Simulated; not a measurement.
# ZnS (F-43m): V_S-H, q = +2, part 2 of 2

Aim: the structure, spin and electronic states of V_S-H in ZnS (F-43m) with charge +2. The model is a cell of 54 host atoms with 1 S taken out and 1 H put in.

Plane-wave PAW DFT, r2SCAN; relaxation and single points of a defect supercell at fixed charge in a uniform background.

So far. Step 2 (Relaxing the atoms, r2SCAN): Neighbours of the added atoms: H54: Zn16 1.80, Zn34 1.80, Zn32 3.26 Å.

### Step 3. Levels and charges at this geometry

Level of this step: plane-wave PAW DFT, r2SCAN; single point of a charged defect supercell on the structure relaxed with r2SCAN; PAW set soft_1.

Defect states can disperse in a cell of this size, so the energy is taken again at a 2×2×2 shifted mesh, on the relaxed structure. This run also reports how far each state near the gap is spread, and the spin density at the nuclei.

The sampling is now a 2×2×2 shifted mesh.

File qp2_M1.point/input.yaml:

```yaml
crystal:
  checkpoint: "../qp2_M1.relax.run"
  host: checkpoint
total_charge: 2
basis:
  ecutwfc: 500
  xc_grid: 2
hamiltonian:
  xc: r2scan
  pseudopotentials: { kind: paw, paw: { folder: soft_1 } }
kpoints:
  mp_grid: { grid: [2, 2, 2], shift: [0.5, 0.5, 0.5] }
magnetization:
  spin_polarized: true
  initial_magnetization: 1
  spin_locking: { lock_magnetization: hard }
scf:
  occupations: { method: fermi_dirac, width: 0.01 }
  max_iter: 100
output:
  forces: true
  eigenvalues: true
  charged_corrections:
    epsilon: 6.09
    static_epsilon: 9.21
    defect_position: [0.25, 0.583333, 0.583333]
  eigenstates: { localisation: true }
  populations: true
  efg: {}
  band_densities: [{ bands: [v1, v1] }, { bands: [c1, c1] }]
  write_density: true
  write_potential: true
  volumetric_format: npy
  elf: true
checkpoint:
  read: "../qp2_M1.relax.run"
  write: "../qp2_M1.point.run"
  compress: false
  write_wavefunctions: false
  write_every: 100000
```

Launch:

```console
$ dft run input.yaml --threads 4 --pin off --max-ram 15073MiB --backend cpu --events-out ev --progress --plain --runs-dir out
```

Numbers of over 12 decimals in the logs are rounded to 6 here.

What it wrote:

```text
[...]
crystal.checkpoint: the structure is that of <dir>, a `relax` run, at its step 15: its result, under r2scan at a charge of 2 e; 54 atoms read, 0 with a starting moment; crystal.structure_sha256 for this input is
[...]
Crystal: 54 atoms, lattice volume = 1057.178 Å³
Basis set: ecut = 500 eV, 26813 PW (Γ), exchange–correlation on 180×180×180 points (8 copies of the dense FFT grid, shifted against one another)
Bands: 294, of which v1, the nominal top of the filled ones, is band 240 counted from 1 (239 counted from 0)
Symmetry: 1 space group operations
[...]
k-points: 4 of 8 (time reversal used)
[...]
Stability of the state it starts from, as read at its close in the collinear treatment: not read, because the mixer in use, unlike msr1, does not test its closes by its own steps (another_mixer); its run was given moments
Starting moments: Σ|m| = 1 μB on 54 of 54 sites; this step starts from the density that it was given
[...]
SCF iter  13: F=-113422.057883 eV  HF=-113422.057883 eV  |F-HF|=7.36e-9  |Δ(HF+E_count)|=   1.99e-8  Δρ=5.34e-7 (↑5.34e-7 ↓5.14e-7)  dr2=9.84e-9  dr2_τ=2.79e-11  dr2_m=2.78e-10  M=1.000 μB ∫|m|=1.129 μB  ethr=9.04e-12  ⟨swp⟩=8.0  Hψ=15252  notcnv=0
SCF 1 converged in 13 iterations: F = -113422.057883 eV  dr2 = 9.84e-9
[...]
this state was not tested for a lower state beside it, because the mixer in use, unlike msr1, does not test its closes by its own steps (another_mixer; see scf.mixing.algorithm and scf.lower_state_search)
SCF converged after 13 iterations
Magnetization: 1.0000 μB (240.0000 up, 239.0000 down)
Absolute magnetization: 1.1351 μB (∫|ρ↑−ρ↓|, with the PAW one-centre terms)
[...]
Per-site moments (μB) at R_I (Å): [(0.00665097, 0.955435), (0.024966, 0.955240), (0.00450314, 0.953497), [... 51 left out ...]
Free energy (F): -113422.057883 eV
[...]
Internal energy: -113422.053133 eV  (E = F + TS)
E sigma→0 (E₀):  -113422.055508 eV
Entropy (-TS):   -0.004750 eV (-0.088 meV/atom)
Fermi energy:    5.205203 (↑ 6.826455, ↓ 5.147505) eV
[...]
--- Forces (eV/Å), atoms counted from 1 ---
  atom   1  Zn    -0.01734666     0.02560681     0.04810074
  atom   2  S      0.01493915    -0.03524705    -0.06621558
  [... 8 atoms left out ...]
  atom  11  S      0.00618502    -0.02259228    -0.05403381
  [... 4 atoms left out ...]
  atom  16  Zn    -0.02153872     0.03263996     0.03059198
  [... 10 atoms left out ...]
  atom  27  S      0.00937959    -0.02849984    -0.05800769
  atom  28  Zn    -0.02013945     0.02227440    -0.04446647
  [... 3 atoms left out ...]
  atom  32  Zn    -0.02068640    -0.04282796     0.02893194
  [... 1 atom left out ...]
  atom  34  Zn     0.01280424    -0.01688685     0.00064038
  [... 10 atoms left out ...]
  atom  45  S      0.00046240    -0.03245593    -0.04991794
  [... 1 atom left out ...]
  atom  47  S     -0.00368887    -0.00372354    -0.04372509
  [... 3 atoms left out ...]
  atom  51  S     -0.00169915    -0.03102681    -0.00595212
  [... 2 atoms left out ...]
  atom  54  H      0.03542029     0.01856555     0.01398220
  max |Σ_I F_I| component: 1.18e-3 eV/Å
--- PAW observables at the nuclei: V_zz in 10²¹ V/m², potentials from the cell's mean, atoms counted from 1 ---
  [... 20 lines on atoms farther from the defect left out ...]
  atom  11  S  V_zz =    -1.099499   η = 0.2705   by run symmetry: allowed
            electrostatic potential = -1632.430317 V   contact ρ = 19865.895957 e/Å³   contact ρ_s (e/Å³): all electrons +0.061690, valence +0.053789
  [... 8 lines on atoms farther from the defect left out ...]
  atom  16  Zn V_zz =    +2.125559   η = 0.6501   by run symmetry: allowed
[...]
atom  27  S  V_zz =    +1.984640   η = 0.7796   by run symmetry: allowed
[...]
atom  28  Zn V_zz =   +15.496801   η = 0.0254   by run symmetry: allowed
[...]
atom  32  Zn V_zz =   +15.489803   η = 0.0276   by run symmetry: allowed
[...]
atom  34  Zn V_zz =    +2.263243   η = 0.6346   by run symmetry: allowed
[...]
atom  45  S  V_zz =    +1.915581   η = 0.8599   by run symmetry: allowed
[...]
atom  47  S  V_zz =    -1.250827   η = 0.5623   by run symmetry: allowed
[...]
atom  51  S  V_zz =    -1.234234   η = 0.5595   by run symmetry: allowed
[...]
atom  54  H  V_zz =    +0.674496   η = 0.2746   by run symmetry: allowed
[...]
--- Charged-cell corrections in eV (Makov–Payne, q = +2.000 e, ε = 6.090 of the electrons, 9.210 with the ions) ---
[...]
E_corr1          = +1.340772  (monopole, q²α_M/2εL)
  F Makov-Payne    = n/a  (the rows are of the electrons' constant alone; dft place-levels tells what screens the charge)
[...]
--- Band table (eV; the first three rows and the last of 8) ---
[...]
[... further k-points left out ...]
--- Löwdin populations: 54 sites ---
  site symbol       q [e]    m [muB]
     0     Zn     10.6646     0.0014
     1      S      7.0956     0.0388
  [... 8 atoms left out ...]
    10      S      7.0976     0.0380
  [... 4 atoms left out ...]
    15     Zn     10.6767     0.0001
  [... 10 atoms left out ...]
    26      S      7.0824     0.0380
    27     Zn     10.7012     0.0002
  [... 3 atoms left out ...]
    31     Zn     10.7011     0.0002
  [... 1 atom left out ...]
    33     Zn     10.6791     0.0002
  [... 10 atoms left out ...]
    44      S      7.0826     0.0380
  [... 1 atom left out ...]
    46      S      7.1012     0.0282
  [... 3 atoms left out ...]
    50      S      7.1015     0.0273
  [... 2 atoms left out ...]
    53      H      1.5851     0.0014
  spilling = 0.010233 (of n_electrons = 479.000000)
--- Band densities, each state counted as filled ---
  window                                       electrons  max residual (eV)  cut levels
  bands: [v1, v1]                    1.000000 + 1.000000             6.3e-5           0
  bands: [c1, c1]                    1.000000 + 1.000000             3.9e-4           0
```

Elapsed: 7.7 min, on 4 threads of Arm Neoverse V2, shared host; peak memory 8 GiB.

Under r2SCAN at a 2×2×2 shifted mesh the largest force component on this structure is 0.08 eV/Å.

States next to the filling edge at the first k-point, on the run's own zero (eigenstates.tsv). The participation number counts the atoms that a state is spread over, of 54; bands count from 0.

```csv
spin,band,energy (eV),occupation,participation,largest share on,share
down,232,4.686,1.00,28.4,S33,0.07
down,233,4.701,1.00,31.8,S2,0.08
down,234,4.730,1.00,36.9,S47,0.04
down,235,4.841,1.00,41.3,S53,0.05
down,236,4.893,1.00,38.2,S51,0.05
down,237,4.910,1.00,38.9,S27,0.04
down,238,5.294,0.00,35.4,S53,0.05
down,239,5.316,0.00,35.9,S53,0.05
down,240,8.405,0.00,31.8,Zn34,0.08
down,241,8.858,0.00,33.9,Zn34,0.08
down,242,9.121,0.00,15.0,Zn28,0.13
up,234,4.682,1.00,36.9,S47,0.04
up,235,4.823,1.00,41.3,S53,0.05
up,236,4.842,1.00,38.1,S51,0.05
up,237,4.858,1.00,39.0,S27,0.05
up,238,5.235,1.00,36.0,S53,0.04
up,239,5.257,1.00,36.5,S53,0.04
up,240,8.395,0.00,31.8,Zn34,0.08
up,241,8.849,0.00,33.7,Zn34,0.08
up,242,9.113,0.00,15.0,Zn28,0.13
up,243,9.362,0.00,48.9,Zn44,0.04
up,244,9.469,0.00,32.2,Zn28,0.11
```

Valence electrons by atom (Löwdin), nearest atoms first, with the excess over far atoms of the same element, which can also hold differences between inequivalent host sites (the log counts sites from 0):

```csv
atom,distance from the centre (Å),electrons,excess
H54,0.68,1.585,-
Zn16,2.15,10.677,0.008
Zn34,2.15,10.679,0.011
Zn32,2.82,10.701,0.033
Zn28,2.82,10.701,0.033
S45,3.67,7.083,-0.009
S27,3.70,7.082,-0.009
S47,3.79,7.101,0.010
```

The atoms' spheres hold 0.76 of the 1 μB, none over 0.04 μB.

Isotropic hyperfine couplings from the contact spin densities (Fermi contact term with core polarisation, no dipolar part), the largest:

```csv
atom,isotope,distance from the centre (Å),contact spin density (e/Å³),A (MHz)
Zn36,67Zn,6.99,-0.212,-8.8
Zn1,67Zn,7.00,-0.206,-8.6
Zn42,67Zn,7.00,-0.196,-8.2
Zn38,67Zn,7.00,-0.196,-8.1
Zn12,67Zn,4.54,-0.178,-7.4
Zn5,67Zn,4.54,-0.175,-7.3
Zn9,67Zn,6.98,-0.174,-7.2
Zn14,67Zn,4.44,-0.168,-7.0
Zn10,67Zn,4.44,-0.167,-6.9
Zn50,67Zn,4.44,-0.166,-6.9
```

Spin density in the ac plane at fractional y = 0.583, through the centre, with atoms of S and H within 0.45 Å of it.

Ten even steps from '0' (-0.29 × 1e-3 e/Å³) to '9' (9.99 × 1e-3 e/Å³), each cell a mean:
```
00002795100000026851000000133210
00001463022000013521210000122011
20000011387200000114751000001123
21000000377310000014762100000123
11000000012210000001221000000001
00000000000000000000000000000000
00000000000000011100000000111000
00000000000000135520000000255310
00000000000000037851000000158620
00000000000000001211000000012111
31000000000000000036520000000156
52000000000000000037731000000157
21000000000000000001221000000012
00000000000000000000000000000000
00000000000000000000000000110000
00001231000000011100001001354100
00001564100000012320000001487310
10001352021000001100000000133022
31000011155200000001210000000267
41000000145310000001221000000257
11000000011100000000010000000012
00000000000000000000000000000000
10000100000000011100000000000000
00002442000000024420000000111000
```
Columns run along a (11.4 Å), rows up along c (11.4 Å). Atoms in or near the plane, at fractional coordinates: S at (0.25, 0.25), S at (0.25, 0.92), S at (0.59, 0.25), S at (0.57, 0.59), S at (0.58, 0.92), S at (0.91, 0.26), S at (0.92, 0.59), S at (0.92, 0.92), H at (0.21, 0.63).

ELF in the ac plane at fractional y = 0.583, through the centre, with atoms of S and H within 0.45 Å of it. It is the smooth field of the valence electrons, not physical close to the nuclei.

Ten even steps from '0' (0.02) to '9' (1.00), each cell a mean:
```
31126875785111278657741113885687
73115860168521268502784113783027
86202674237741137731487311476325
86300267888751003678887410146788
65200014667631000246765300002467
11111111111210001011111100110111
11112664111111345531111112455321
11112899511111578876211113788773
51111699951111588558731113786478
85211489995111487203773112684016
87410147886200257633675201367425
87410001221000014788876200036788
65200000000000000246654200001356
11100011000000110011111100111111
11113454311111355431111113555311
11125777752111477776311114787752
31126876785211378667741115874587
73115861158521258501685113772037
75202674137741137731487301576336
76200267888751003678887410146888
54200014677641000246776310002456
11100000122211000011121100000111
11113443211111234431111112444311
11126777631111367776311113777752
```
Columns run along a (11.4 Å), rows up along c (11.4 Å). Atoms in or near the plane, at fractional coordinates: S at (0.25, 0.25), S at (0.25, 0.92), S at (0.59, 0.25), S at (0.57, 0.59), S at (0.58, 0.92), S at (0.91, 0.26), S at (0.92, 0.59), S at (0.92, 0.92), H at (0.21, 0.63).

Valence density in the ac plane at fractional y = 0.583, through the centre, with atoms of S and H within 0.45 Å of it. It is the smooth field of the valence electrons, not physical close to the nuclei.

Values in units of 1e-1 e/Å³, 13 rows by 16 columns, each cell a mean:
```
3.3 2.2 6.0 9.3 8.4 4.5 2.7 3.7 9.7 8.1 6.6 3.0 2.7 7.7 8.5 8.3
4.8 0.9 1.9 7.1 9.0 6.5 1.3 1.0 5.2 8.0 9.2 2.5 0.8 2.9 7.5 9.6
3.4 1.0 0.4 1.5 4.3 3.7 1.0 0.3 0.7 3.0 4.7 2.1 0.5 0.4 1.6 4.3
4.5 3.0 1.4 1.5 2.6 4.8 2.1 1.6 2.0 1.8 3.9 4.4 1.6 1.9 2.0 2.1
3.5 3.1 2.2 4.3 2.8 3.2 2.9 4.6 9.1 7.9 4.3 4.0 2.9 6.7 8.8 7.1
5.2 1.1 0.6 1.2 1.4 0.7 0.7 2.1 7.6 7.4 7.7 1.7 0.9 3.7 7.6 8.7
4.0 0.9 0.2 0.2 0.2 0.2 0.2 0.3 1.7 5.6 5.6 1.6 0.4 0.6 2.8 6.5
3.8 1.4 0.8 0.7 0.6 0.7 0.6 0.6 0.9 1.5 3.6 2.9 1.1 1.0 1.2 2.7
4.6 3.2 4.4 6.4 4.3 2.6 2.7 3.0 6.0 5.9 4.0 4.5 3.1 6.3 7.1 4.6
3.4 1.5 4.7 8.9 7.9 5.7 2.5 3.1 9.0 6.8 8.1 2.2 1.7 7.0 7.0 8.9
3.8 0.7 0.9 5.0 9.0 6.4 1.5 0.7 2.9 7.7 8.7 2.6 0.5 1.4 6.0 8.8
2.9 0.9 0.5 0.8 2.5 3.3 1.3 0.5 0.6 1.6 3.4 2.2 0.7 0.5 1.1 3.0
5.4 3.0 3.0 3.7 2.9 5.0 4.0 2.4 3.6 3.1 3.8 5.4 2.5 3.3 3.7 3.3
```
Columns run along a (11.4 Å), rows up along c (11.4 Å). Atoms in or near the plane, at fractional coordinates: S at (0.25, 0.25), S at (0.25, 0.92), S at (0.59, 0.25), S at (0.57, 0.59), S at (0.58, 0.92), S at (0.91, 0.26), S at (0.92, 0.59), S at (0.92, 0.92), H at (0.21, 0.63).

From the caveats of place-levels on the r2SCAN run of this state at a 2×2×2 shifted mesh, each cut to its opening words:

- charge +2 (1 μB): it parts from the run at its places by a charge that spreads by about 3 Å along one vector (1.6 Å or more is wide), by its potential at epsilon 6.09, taken for [...]
- charge +2 (1 μB): a band-filling correction moves a carrier to the host's band edge, which changes its energy by -0.428 eV
- charge +2 (1 μB): its moments are held at its close (magnetization.spin_locking), by a field of 0.055 eV a Bohr magneton, and its energy and levels are of the state that this [...]
- charge +2 (1 μB): flagged: stability check not made

### Step 4. Results

* charge: +2
* total moment: 1.00 μB, locked in the input
* energy gained in the first finished relaxation of this state as set up: 1.12 eV, from the start as set up
* largest displacement from the places given at the start: 0.60 Å
* atoms nearest to the centre: H 0.68, Zn 2.15, Zn 2.15, Zn 2.82, Zn 2.82, S 3.67, S 3.70 Å
* states at the filling edge: filled in part

**Reading.** At charge +2 the cell relaxes by 1.12 eV from its start (a figure that depends in part on that start) in its first finished relaxation; after the last one (r2SCAN) atoms stand up to 0.60 Å from the places given at the start. place-levels (r2SCAN) holds charge +2 at 1 μB, and puts (+2/+1) at 0.00 eV (with band filling) above the valence top, with a gap of 2.70 eV. The energy fell by 1.124 eV from the randomly displaced start; against the sites as typed, H54 ends farthest off, by 0.60 Å, once the mean shift is taken out. Against a neutral run at the same places, place-levels reads the difference in charge as wide (3.04 Å where it is widest against the cell, wide from 1.62 Å); the carrier so read can be that of either run. Under r2SCAN at a 2×2×2 shifted mesh, some levels at the filling edge are filled in part, under a smearing of 0.01 eV. Under r2SCAN at a 2×2×2 shifted mesh, the place-levels run that reads this state adds a band-filling term of -0.43 eV, which it does where it finds carriers beyond a band edge of the host. Under r2SCAN the spin or a carrier reads as spread out; as far as it is, those hyperfine couplings shrink as the cell grows and aren't those of a centre alone. Keep in mind: r2SCAN makes the gap too small and tends to spread out bound carriers.

[Logs are printed without paths, hosts, clocks, repeated set-up lines and the standing remarks that a program may print on its own settings, such as how far it seeks lower states.]

[Hosts, paths, dates, database ids (printed as entryN), source tags and the programs' standing remarks are cut or masked in the printed files.]

[A defect's name tells the site on which it was built; relaxed atoms can leave that site.]

[For some hosts the program warned that the k-mesh of the response run may be too coarse for force constants and the static dielectric constant; such warnings are not shown here.]
